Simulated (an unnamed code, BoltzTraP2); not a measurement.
**Strain and the band edges of Cu3N**

What does a small strain do to the gap and valleys of Cu3N? The cell was relaxed beforehand at this level; its volume lies 1.6 % over that of the starting entry.

Calculated with the unnamed code; DFT PBE, scalar-relativistic, plane waves, PAW.

The database entry behind the starting cell differs from later determinations by our own check (0.1 to 0.3 % short, probably kX units), so it need not match the best structure at ambient conditions.

**1. The structure**

It takes space group Pm-3m (No. 221, cubic). The conventional cell has a = 3.827 Å, b = 3.827 Å, c = 3.827 Å, α = 90.00°, β = 90.00°, γ = 90.00°. Nearest to Cu lie 2 N at 1.91 Å. Nearest to N lie 6 Cu at 1.91 Å. Farther neighbours and most contacts between anions are not listed.

**2. Tight relaxation**

The runs that follow take small differences, which need a base closer to rest than an ordinary relaxation gives.

input.yaml

```yaml
crystal:
  lattice:
    - [3.8272904701, 0.0, 0.0]
    - [0.0, 3.8272904701, 0.0]
    - [0.0, 0.0, 3.8272904701]
  atoms:
    - { symbol: Cu, position: [0.5, 0.0, 0.0] }
    - { symbol: Cu, position: [0.0, 0.5, 0.0] }
    - { symbol: Cu, position: [0.0, 0.0, 0.5] }
    - { symbol: "N", position: [0.0, 0.0, 0.0] }
kpoints:
  mp_grid: { grid: [10, 10, 10] }
hamiltonian:
  xc: pbe
scf:
  occupations: { method: gaussian, width: 0.01 }
output:
  forces: true
  stress: true
  eigenvalues: true
relax:
  adjacent_minimum: "off"
  f_tol: 0.001
  max_steps: 60
  cell: { stress_tol: 0.01 }
```

Command:

```bash
$ dft run input.yaml --threads 2 --pin off --max-ram 5120MiB --backend cpu --events-out ev --progress --plain --runs-dir out
```

Numbers of over 12 decimals in the logs are rounded to 6 here.

The program printed:

```text
Engine: dft, aarch64-unknown-linux-gnu
Pseudopotentials: kind: paw
Pseudopotential: Cu, paw, valence charge 19, recommended cutoff 420 eV (normal), Cu.paw
Pseudopotential: N, paw, valence charge 5, recommended cutoff 420 eV (normal), N.paw
Functional definition: PBE
  parameter kappa = 0.804
  parameter beta = 0.066725
  exchange = pbe_x(kappa = kappa, mu = beta*pi^2/3)
[...]
F+E_penalty+E_count = -20258.33482318 eV   max|allowed force component| = 2.490e-28 eV/Å   (the final SCF, on the basis selected at the relaxed cell)
  cell:  # Å, volume = 56.0627 Å³
    - [3.8272904701, 0.0, 0.0]
    - [0.0, 3.8272904701, 0.0]
    - [0.0, 0.0, 3.8272904701]
  atoms:
    - { symbol: Cu, position: [0.500000, 0.0, 0.0] }
    - { symbol: Cu, position: [0.0, 0.500000, 0.0] }
    - { symbol: Cu, position: [0.0, 0.0, 0.500000] }
    - { symbol: N, position: [0.0, 0.0, 0.0] }
[key lines of the parts left out:]
SCF converged after 9 iterations
Free energy (F): -20258.334823 eV
Fermi energy:    11.110754 eV
P = ⅓ Tr σ = 0.0018 GPa (0.018 kbar)
```

The job ended after 8.4 s (2 threads of Arm Neoverse V2, shared host; peak memory 0.39 GiB; 17 s of CPU time).

Little changed from the start: no atom moved by 0.005 Å and no cell edge by 0.1 %.

This step gave:

```
free energy                         : -20258.3348 eV
pressure                            : 0.001804 GPa
energy per atom                     : -5064.5837 eV
volume per atom                     : 14.02 Å³
VBM k                               : -0.5, -0.5, -0.5
CBM k                               : 0, -0.5, -0.5
gap on the ground-state mesh        : 0.2231 eV
direct gap on the ground-state mesh : 0.7523 eV
```

**3. Curvature at the band edges**

Central differences along 13 directions give the curvature at each extremum. Two step lengths are used, which the caption names.

input.yaml, the sections that differ from step 2:

```yaml
scf:
  occupations: { method: gaussian, width: 0.01 }
  n_extra_bands: 10
output:
  eigenvalues: true
  eigenstates:
    kpoints:
      - [0.0, -0.5, -0.5]
      - [0.004873058, -0.5, -0.5]
      - [0.0, -0.495126942, -0.5]
      - [0.0, -0.5, -0.495126942]
      - [0.003445772, -0.496554228, -0.5]
      - [0.003445772, -0.503445772, -0.5]
      - [0.003445772, -0.5, -0.496554228]
      - [0.003445772, -0.5, -0.503445772]
      [... 151 more points cut here ...]
checkpoint:
  read: start.run
  write: ck
  compress: false
  write_wavefunctions: false
  write_every: 100000
# crystal, kpoints, hamiltonian: as in step 2
# relax: removed
```

The program printed:

```text
Warning: checkpoint.read: basis.xc_grid differs: saved 2, current 1 (points along each axis for each point of the dense box; where the key is left out runs that use forces, runs that use the stress, dielectric runs by a finite field, finite-displacement phonons, runs of phonons.displacement_patterns under a GGA or a meta-GGA, phonons by method: dfpt, dielectric runs by the response, runs on support functions, runs on [...]
[...]
--- Band table (eV; the first three rows and the last of 56) ---
  k-point 0: bands = [... 27 lower, 9.2193, 9.2193, 9.2193, 9.2675, 11.9684, 16.2130, 16.2130, 17.5522, ... 6 higher]
  k-point 1: bands = [... 27 lower, 9.2194, 9.2430, 9.2465, 9.2465, 12.0850, 15.7111, 16.2725, 17.5998, ... 6 higher]
  k-point 2: bands = [... 27 lower, 9.1714, 9.2195, 9.3284, 9.3284, 12.3454, 14.9927, 16.4565, 17.7318, ... 6 higher]
  k-point 55: bands = [... 27 lower, 9.1822, 10.9992, 10.9992, 10.9992, 11.8236, 11.8236, 11.8236, 17.1472, ... 6 higher]
[key lines of the parts left out:]
SCF converged after 2 iterations
Free energy (F): -20258.334915 eV
Fermi energy:    11.110753 eV
```

Wall time 9.7 s (2 threads); peak memory 0.4 GiB; 19 s of CPU time.

Numbers from this step:

| Item | Value |
| --- | --- |
| free energy | -20258.3349 eV |
| gap | 0.2231 eV |
| least direct gap at the extrema | 0.8244 eV |

Principal masses from central differences at 0.008 and 0.03 1/Å; none where several bands meet, where no mass tensor could be fitted or where the gap at the point is too small for a parabola. Band extrema:

| band | point | k1 | k2 | k3 | valleys in the zone | degeneracy | E - E_VBM (eV) | direct gap there (eV) | m1 (m_e) | m2 (m_e) | m3 (m_e) | DOS mass of one valley (m_e) | conductivity mass (m_e) | non-parabolicity (1/eV) |
| --- | --- | --- | --- | --- | --- | --- | --- | --- | --- | --- | --- | --- | --- | --- |
| conduction | M | 0 | -0.5 | -0.5 | 3 | 1 | 0.2231 | 0.8964 | 0.147 | 0.147 | 2.42 | 0.375 | 0.214 | - |
| conduction | Γ | 0 | 0 | 0 | 1 | 1 | 0.9692 | 2.701 | 0.835 | 0.835 | 0.835 | 0.835 | 0.835 | - |
| valence | R | -0.5 | -0.5 | -0.5 | 1 | 3 | 0 | 0.8244 | - | - | - | - | - | - |

The refined gap is 0.223 eV, within a few meV of the value on the ground-state mesh. The valence top is threefold here, which spin–orbit coupling would split.

**4. Strained cell: uniform, +0.5 %**

Uniform scaling of the cell gives the volume potentials and the stiffness against it.

The cell differs from the one that the last finished run ended in (a 3.827 → 3.846 Å, b 3.827 → 3.846 Å, c 3.827 → 3.846 Å).

input.yaml

```yaml
crystal:
  lattice:
    - [3.8464269225, 0.0, 0.0]
    - [0.0, 3.8464269225, 0.0]
    - [0.0, 0.0, 3.8464269225]
  atoms:
    - { symbol: Cu, position: [0.5, 0.0, 0.0] }
    - { symbol: Cu, position: [0.0, 0.5, 0.0] }
    - { symbol: Cu, position: [0.0, 0.0, 0.5] }
    - { symbol: "N", position: [0.0, 0.0, 0.0] }
kpoints:
  mp_grid: { grid: [8, 8, 8] }
hamiltonian:
  xc: pbe
scf:
  occupations: { method: gaussian, width: 0.01 }
  n_extra_bands: 9
output:
  forces: true
  stress: true
  eigenvalues: true
  eigenstates:
    kpoints: [[0.0, 0.5, 0.5], [0.5, 0.0, 0.5], [0.5, 0.5, 0.0], [0.5, 0.5, 0.5]]
  write_potential: true
  volumetric_format: npy
```

The program printed:

```text
[...]
Crystal: 4 atoms, lattice volume = 56.908 Å³
Basis set: ecut = 420 eV, 1141 PW (Γ), exchange–correlation on 54×54×54 points (8 copies of the dense FFT grid, shifted against one another)
Bands: 40, of which v1, the nominal top of the filled ones, is band 31 counted from 1 (30 counted from 0)
Symmetry: 48 space group operations
[...]
k-points: 35 of 512
[...]
k-point 0: bands = [... 27 lower, 9.0062, 9.0062, 9.0062, 9.0511, 11.6759, 15.9012, 15.9012, 17.2777, ... 5 higher]
  k-point 1: bands = [... 27 lower, 9.0062, 9.0139, 9.0480, 9.0480, 11.8517, 15.2380, 15.9943, 17.3505, ... 5 higher]
  k-point 2: bands = [... 27 lower, 8.9073, 9.0064, 9.1712, 9.1712, 12.1673, 14.4448, 16.2845, 17.5409, ... 5 higher]
  k-point 34: bands = [... 27 lower, 8.9689, 10.7475, 10.7475, 10.7475, 11.6218, 11.6218, 11.6218, 16.8947, ... 5 higher]
[key lines of the parts left out:]
SCF converged after 7 iterations
Free energy (F): -20258.328969 eV
Fermi energy:    10.882630 eV
P = ⅓ Tr σ = -1.6515 GPa (-16.515 kbar)
```

The job ended after 3.1 s (2 threads; peak memory 0.35 GiB).

From the run's Fermi level; bands 1 to 31 are filled. Levels at the listed points:

| k1 | k2 | k3 | band 29 (eV) | band 30 (eV) | band 31 (eV) | band 32 (eV) | band 33 (eV) | band 34 (eV) |
| --- | --- | --- | --- | --- | --- | --- | --- | --- |
| 0 | 0.5 | 0.5 | -1.154 | -1.154 | -0.7897 | 0.1351 | 3.28 | 4.622 |
| 0.5 | 0 | 0.5 | -1.154 | -1.154 | -0.7897 | 0.1351 | 3.28 | 4.622 |
| 0.5 | 0.5 | 0 | -1.154 | -1.154 | -0.7897 | 0.1351 | 3.28 | 4.622 |
| 0.5 | 0.5 | 0.5 | -0.1351 | -0.1351 | -0.1351 | 0.7391 | 0.7391 | 0.7391 |

The pressure is -1.65 GPa.

The run ends at a pressure of -1.65 GPa.

**5. Strained cell: uniform, -0.5 %**

The same strain reversed: the difference of the two runs gives the linear term.

The cell differs from the one that the last finished run ended in (a 3.846 → 3.808 Å, b 3.846 → 3.808 Å, c 3.846 → 3.808 Å).

input.yaml, as its differences from that of step 4:

```diff
@@ -2,5 +2,5 @@
   lattice:
-    - [3.8464269225, 0.0, 0.0]
-    - [0.0, 3.8464269225, 0.0]
-    - [0.0, 0.0, 3.8464269225]
+    - [3.8081540177, 0.0, 0.0]
+    - [0.0, 3.8081540177, 0.0]
+    - [0.0, 0.0, 3.8081540177]
   atoms:
```

The program printed:

```text
[...]
Crystal: 4 atoms, lattice volume = 55.226 Å³
Basis set: ecut = 420 eV, 1045 PW (Γ), exchange–correlation on 54×54×54 points (8 copies of the dense FFT grid, shifted against one another)
Bands: 40, of which v1, the nominal top of the filled ones, is band 31 counted from 1 (30 counted from 0)
Symmetry: 48 space group operations
[...]
k-points: 35 of 512
[...]
k-point 0: bands = [... 27 lower, 9.4410, 9.4410, 9.4410, 9.4912, 12.2708, 16.5318, 16.5318, 17.8318, ... 5 higher]
  k-point 1: bands = [... 27 lower, 9.4411, 9.4522, 9.4843, 9.4843, 12.4462, 15.8147, 16.6259, 17.9071, ... 5 higher]
  k-point 2: bands = [... 27 lower, 9.3401, 9.4413, 9.6113, 9.6113, 12.7641, 14.9881, 16.9208, 18.1041, ... 5 higher]
  k-point 34: bands = [... 27 lower, 9.4034, 11.2600, 11.2600, 11.2600, 12.0298, 12.0298, 12.0298, 17.4041, ... 5 higher]
[key lines of the parts left out:]
SCF converged after 8 iterations
Free energy (F): -20258.328402 eV
Fermi energy:    11.346000 eV
P = ⅓ Tr σ = 1.8549 GPa (18.549 kbar)
```

Elapsed: 3.1 s, on 2 threads; peak memory 0.35 GiB.

From the run's Fermi level; bands 1 to 31 are filled. Levels at the listed points:

| k1 | k2 | k3 | band 29 (eV) | band 30 (eV) | band 31 (eV) | band 32 (eV) | band 33 (eV) | band 34 (eV) |
| --- | --- | --- | --- | --- | --- | --- | --- | --- |
| 0 | 0.5 | 0.5 | -1.153 | -1.153 | -0.7775 | 0.086 | 3.447 | 4.737 |
| 0.5 | 0 | 0.5 | -1.153 | -1.153 | -0.7775 | 0.086 | 3.447 | 4.737 |
| 0.5 | 0.5 | 0 | -1.153 | -1.153 | -0.7775 | 0.086 | 3.447 | 4.737 |
| 0.5 | 0.5 | 0.5 | -0.086 | -0.086 | -0.086 | 0.6838 | 0.6838 | 0.6838 |

The pressure is 1.85 GPa.

The run ends at a pressure of 1.85 GPa.

**6. Strained cell: along z, +0.5 %**

A stretch along z lowers the symmetry: it can split degenerate edges and shift valleys on the z axis against those on x and y.

The cell differs from the one that the last finished run ended in (a 3.808 → 3.827 Å, b 3.808 → 3.827 Å, c 3.808 → 3.846 Å).

input.yaml, as its differences from that of step 5:

```diff
@@ -2,5 +2,5 @@
   lattice:
-    - [3.8081540177, 0.0, 0.0]
-    - [0.0, 3.8081540177, 0.0]
-    - [0.0, 0.0, 3.8081540177]
+    - [3.8272904701, 0.0, 0.0]
+    - [0.0, 3.8272904701, 0.0]
+    - [0.0, 0.0, 3.8464269225]
   atoms:
```

The program printed:

```text
[...]
Crystal: 4 atoms, lattice volume = 56.343 Å³
Basis set: ecut = 420 eV, 1093 PW (Γ), exchange–correlation on 54×54×54 points (8 copies of the dense FFT grid, shifted against one another)
Bands: 40, of which v1, the nominal top of the filled ones, is band 31 counted from 1 (30 counted from 0)
Symmetry: 16 space group operations
[...]
k-points: 75 of 512
[...]
k-point 0: bands = [... 27 lower, 9.1490, 9.1494, 9.1494, 9.1959, 11.8716, 16.0681, 16.1502, 17.4175, ... 5 higher]
  k-point 1: bands = [... 27 lower, 9.1490, 9.1577, 9.1905, 9.1905, 12.0473, 15.3931, 16.2430, 17.5544, ... 5 higher]
  k-point 2: bands = [... 27 lower, 9.0481, 9.1492, 9.3108, 9.3108, 12.3686, 14.5958, 16.5327, 17.7445, ... 5 higher]
  k-point 74: bands = [... 27 lower, 9.1131, 10.9159, 10.9159, 10.9167, 11.7405, 11.7639, 11.7639, 17.0624, ... 5 higher]
[key lines of the parts left out:]
SCF converged after 8 iterations
Free energy (F): -20258.332348 eV
Fermi energy:    11.034784 eV
P = ⅓ Tr σ = -0.5370 GPa (-5.370 kbar)
```

Elapsed: 6.4 s, on 2 threads; peak memory 0.4 GiB; 13 s of CPU time.

From the run's Fermi level; bands 1 to 31 are filled. Levels at the listed points:

| k1 | k2 | k3 | band 29 (eV) | band 30 (eV) | band 31 (eV) | band 32 (eV) | band 33 (eV) | band 34 (eV) |
| --- | --- | --- | --- | --- | --- | --- | --- | --- |
| 0 | 0.5 | 0.5 | -1.159 | -1.156 | -0.7927 | 0.1183 | 3.352 | 4.636 |
| 0.5 | 0 | 0.5 | -1.159 | -1.156 | -0.7927 | 0.1183 | 3.352 | 4.636 |
| 0.5 | 0.5 | 0 | -1.146 | -1.146 | -0.771 | 0.1207 | 3.303 | 4.668 |
| 0.5 | 0.5 | 0.5 | -0.1189 | -0.1189 | -0.1181 | 0.7057 | 0.7291 | 0.7291 |

The run ends at a pressure of -0.54 GPa.

**7. Strained cell: along z, -0.5 %**

The opposite sign, so that central differences cancel the even orders.

The cell differs from the one that the last finished run ended in (c 3.846 → 3.808 Å).

input.yaml, as its differences from that of step 6:

```diff
@@ -4,3 +4,3 @@
     - [0.0, 3.8272904701, 0.0]
-    - [0.0, 0.0, 3.8464269225]
+    - [0.0, 0.0, 3.8081540177]
   atoms:
```

The program printed:

```text
[...]
Crystal: 4 atoms, lattice volume = 55.782 Å³
Basis set: ecut = 420 eV, 1045 PW (Γ), exchange–correlation on 54×54×54 points (8 copies of the dense FFT grid, shifted against one another)
Bands: 40, of which v1, the nominal top of the filled ones, is band 31 counted from 1 (30 counted from 0)
Symmetry: 16 space group operations
[...]
k-points: 75 of 512
[...]
k-point 0: bands = [... 27 lower, 9.2941, 9.2941, 9.2947, 9.3427, 12.0699, 16.2774, 16.3613, 17.6234, ... 5 higher]
  k-point 1: bands = [... 27 lower, 9.2947, 9.3047, 9.3381, 9.3381, 12.2453, 15.6562, 16.3717, 17.6987, ... 5 higher]
  k-point 2: bands = [... 27 lower, 9.1957, 9.2949, 9.4680, 9.4680, 12.5575, 14.8331, 16.6672, 17.8960, ... 5 higher]
  k-point 74: bands = [... 27 lower, 9.2592, 11.0865, 11.0873, 11.0873, 11.8842, 11.8842, 11.9079, 17.2323, ... 5 higher]
[key lines of the parts left out:]
SCF converged after 9 iterations
Free energy (F): -20258.332173 eV
Fermi energy:    11.188944 eV
P = ⅓ Tr σ = 0.6316 GPa (6.316 kbar)
```

The job ended after 6.6 s (2 threads; peak memory 0.4 GiB; 13 s of CPU time).

From the run's Fermi level; bands 1 to 31 are filled. Levels at the listed points:

| k1 | k2 | k3 | band 29 (eV) | band 30 (eV) | band 31 (eV) | band 32 (eV) | band 33 (eV) | band 34 (eV) |
| --- | --- | --- | --- | --- | --- | --- | --- | --- |
| 0 | 0.5 | 0.5 | -1.15 | -1.147 | -0.7738 | 0.1039 | 3.375 | 4.683 |
| 0.5 | 0 | 0.5 | -1.15 | -1.147 | -0.7738 | 0.1039 | 3.375 | 4.683 |
| 0.5 | 0.5 | 0 | -1.16 | -1.16 | -0.7959 | 0.1013 | 3.425 | 4.69 |
| 0.5 | 0.5 | 0.5 | -0.1024 | -0.1017 | -0.1017 | 0.6952 | 0.6952 | 0.719 |

The run ends at a pressure of 0.63 GPa.

[end of part 1 of 2]

[Launcher and loader lines and one remark on files are left out of these logs.]

[Logs are printed without paths, hosts, clocks, repeated set-up lines and the standing remarks that a program may print on its own settings, such as how far it seeks lower states.]

[Hosts, paths, dates, database ids (printed as entryN), source tags and the programs' standing remarks are cut or masked in the printed files.]
